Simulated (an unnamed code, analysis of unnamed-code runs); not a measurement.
# Bond-centred H in GaP: charge-transition level, PBEsol, part 2 of 2

Aim: the charge-transition level of the bond-centred H in GaP, to be set beside the measurement. Set-up: PBEsol, 64-site cell, PBEsol lattice, 420 eV, k: the single point 1/4 1/4 1/4 then 2x2x2 shifted 0.5 0.5 0.5. The model is a cell of 64 host atoms with 1 H put in. The level is the Fermi energy at which two charge states have equal formation energy, after a correction for the images of the charge. A local or semilocal functional is the cheapest first rung.

unnamed code; PBEsol, 64-site cell, PBEsol lattice, 420 eV, k: the single point 1/4 1/4 1/4 then 2x2x2 shifted 0.5 0.5 0.5.

So far: The starting structure; Relaxation, charge +1.

### 3. Single point, charge +1

The relaxed structure is kept, and the final numbers are taken at the final level and k-points.

This step: plane-wave PAW DFT, PBEsol; single point of a defect supercell.

Contents of point0/input.yaml:

```yaml
crystal:
  lattice:
    - [10.87693885, 0.0, 0.0]
    - [0.0, 0.0, -10.87693885]
    - [0.0, 10.87693885, 0.0]
  atoms:
    - { symbol: Ga, position: [-0.000349196, -0.000230993, 0.000367189] }
    - { symbol: Ga, position: [-0.000619501, 0.249416136, 0.25016693] }
[... 9 atom lines left out ...]
    - { symbol: Ga, position: [0.243740332, 0.243844422, 0.495601528] }
[... 3 atom lines left out ...]
    - { symbol: P, position: [0.355168203, 0.355277494, 0.643909765] }
[... 6 atom lines left out ...]
    - { symbol: P, position: [0.37248011, 0.629156888, 0.370303568] }
[... 3 atom lines left out ...]
    - { symbol: Ga, position: [0.243147707, 0.502518295, 0.757383935] }
[... 3 atom lines left out ...]
    - { symbol: P, position: [0.375364102, 0.625113577, 0.87513502] }
[... 6 atom lines left out ...]
    - { symbol: P, position: [0.628990097, 0.372638778, 0.370333241] }
[... 3 atom lines left out ...]
    - { symbol: Ga, position: [0.502346067, 0.243283231, 0.757396267] }
[... 3 atom lines left out ...]
    - { symbol: P, position: [0.624968253, 0.375477071, 0.875150892] }
[... 10 atom lines left out ...]
    - { symbol: Ga, position: [0.531335199, 0.531546895, 0.469713354] }
    - { symbol: Ga, position: [0.498306941, 0.752453487, 0.750748922] }
[... 2 atom lines left out ...]
    - { symbol: P, position: [0.630083215, 0.630214103, 0.628315578] }
[... 3 atom lines left out ...]
    - { symbol: H, position: [0.434536685, 0.434497277, 0.57407514] }
  host:
    repeats: [2, 2, 2]
    atoms:
      - { symbol: Ga, position: [0.0, 0.0, 0.0] }
      - { symbol: Ga, position: [0.0, 0.5, 0.5] }
      # ... 6 more atoms of the perfect host
total_charge: 1
basis:
  ecutwfc: 420
  xc_grid: 2
hamiltonian:
  xc: pbesol
kpoints:
  mp_grid: { grid: [2, 2, 2], shift: [0.5, 0.5, 0.5] }
scf:
  occupations: { method: fermi_dirac, width: 0.01 }
  max_iter: 120
output:
  forces: true
  charged_corrections:
    epsilon: 10.63
    static_epsilon: 12.63
    defect_position: [0.442568, 0.450578, 0.580645]
  eigenvalues: true
checkpoint:
  read: "../relax0.run"
  write: "../point0.run"
  compress: false
  write_wavefunctions: true
  write_every: 100000
```

The run is started by

```
> dft run input.yaml --threads 2 --pin off --max-ram 4710MiB --backend cpu --events-out ev --progress --plain --runs-dir out
```

Numbers of over 12 decimals in the logs are rounded to 6 here.

Log:

```text
[...]
Crystal: 65 atoms, lattice volume = 1286.827 Å³
Basis set: ecut = 420 eV, 25269 PW (Γ), exchange–correlation on 150×150×150 points (8 copies of the dense FFT grid, shifted against one another)
Bands: 353, of which v1, the nominal top of the filled ones, is band 288 counted from 1 (287 counted from 0)
Symmetry: 1 space group operations
[...]
k-points: 4 of 8 (time reversal used)
[...]
iter 1 solved again at ethr=8.34e-6 eV; its pass at ethr=3.10e-3 eV (dr2=4.80e-2 eV) is discarded
[...]
SCF iter   7: F=-143511.864250 eV  HF=-143511.864250 eV  |F-HF|=2.06e-8  |Δ(HF+E_count)|=   3.36e-7  Δρ=1.75e-6  dr2=4.78e-8  ethr=1.74e-11  ⟨swp⟩=4.2  Hψ=6058  notcnv=0
SCF 1 converged in 7 iterations: F = -143511.864250 eV  dr2 = 4.78e-8
[...]
SCF converged after 7 iterations
Free energy (F): -143511.864250 eV
[...]
[... 6 atoms left out ...]
  atom  23  P      0.00206054     0.03054971    -0.03732722
  [... 3 atoms left out ...]
  atom  27  Ga    -0.00850399    -0.02962019     0.00503419
  [... 3 atoms left out ...]
  atom  31  P      0.00511760     0.00752263    -0.00976673
  [... 6 atoms left out ...]
  atom  38  P      0.03616258     0.03209916    -0.00398654
  [... 3 atoms left out ...]
  atom  42  Ga    -0.00239315    -0.02767756     0.01134403
  [... 14 atoms left out ...]
  atom  57  Ga    -0.03687304    -0.01323852     0.04095085
  [... 3 atoms left out ...]
  atom  61  P      0.01207052    -0.03509673    -0.01227677
  [... 3 atoms left out ...]
  atom  65  H      0.00975028    -0.02710078    -0.00947497
  max |Σ_I F_I| component: 4.72e-5 eV/Å
--- Charged-cell corrections in eV (Makov–Payne, q = +1.000 e, ε = 10.630 of the electrons, 12.630 with the ions) ---
[...]
E_corr1          = +0.176680  (monopole, q²α_M/2εL)
  F Makov-Payne    = n/a  (the rows are of the electrons' constant alone; dft place-levels tells what screens the charge)
[...]
--- Band table (eV) ---
[...]
[... further k-points left out ...]
[key lines of the parts left out:]
Fermi energy:    7.633533 eV
```

Elapsed: 4.3 min, on 2 threads of Arm Neoverse V2, shared host; peak memory 3 GiB.

Read from the output:

```yaml
free_energy: -143511.8643 eV
```

The other runs of this kind differ in structure, charge or spin alone:

```
                    run    outcome  energy less the first (eV)  moment (μB)     time
single point, charge +1  converged                      0.0000         0.00  4.3 min
 single point, charge 0  converged                      8.4341         1.00   13 min
```

### 4. Charge-transition levels

A charged cell feels its images and has its own zero of potential; this step corrects both and places the level between the host's band edges.

This step: place-levels on PBEsol runs: charge-transition levels with image-charge correction and potential alignment at the atomic sites.

Contents of levels.yaml:

```yaml
host:
  run: host.point.run
  levels_from: { run: edges.run }
states: [point0.run, point1.run]
geometry_from:
  point0.run: relax0.run
  point1.run: relax1.run
  host.point.run: host.relax.run
```

The run is started by

```
> dft place-levels levels.yaml -- --threads 2 --pin off --max-ram 4710MiB
```

Log:

```text
(+1/0) 1.202 eV above the valence edge, 0.249 eV under the conduction edge
  edges by pbesol of host.levels_from (edges.run), its mesh sampled to repeats of 26.92 Å (the valence edge +0.238 eV and the conduction edge -0.279 eV from those of the host's own run), gap 1.451 eV; the host is sampled to repeats of 30.76 Å
  the defect's cells are sampled to repeats of 30.76 Å, like sampling
  charge +1: -143511.7135 eV with its correction of +0.151 eV, at epsilon 12.63, aligned at sites: +0.0015 eV, mean over 32 atomic sites at or beyond 5.44 Å from the defect at [0.4426, 0.4506, 0.5806], with -0.000334 for the charge's moments and without [...]
  charge 0: +0.000 eV for its dipole among its images, +0.000 omitted
  of states[0] (point0.run): how wide its charge is, is not read beside other atoms or cores, and a band state would take no correction. [...]
  of states[1] (point1.run): its displacements don't fall off away from the defect: farther atoms stand 0.016 Å off the host's places. [...]
```

Elapsed: 0.23 s, on 2 threads.

Numbers from this step:

- gap: 1.451 eV

### 5. Results

| Item | Value |
| --- | --- |
| static dielectric constant used | 12.6 |
| band gap of the host | 1.45 eV |
| (plus 1/0) level below the conduction-band bottom | 0.25 eV |
| time of the whole chain | 35 min on 2 threads |

(+1/0) level below the conduction-band bottom: computed 0.25 eV, measured 0.15 eV (muonium); 0.10 eV deeper than the measurement. The level is counted in a gap of 1.45 eV, and the correction is screened by a dielectric constant of 12.6 from a linear-response run on the host (PBEsol). Levels hang on the band edges, which semilocal functionals place too close together.

[Logs are printed without paths, hosts, clocks, repeated set-up lines and the standing remarks that a program may print on its own settings, such as how far it seeks lower states.]

[Hosts, paths, dates, database ids (printed as entryN), source tags and the programs' standing remarks are cut or masked in the printed files.]

[For some hosts the program warned that the k-mesh of the response run may be too coarse for force constants and the static dielectric constant; such warnings are not shown here.]
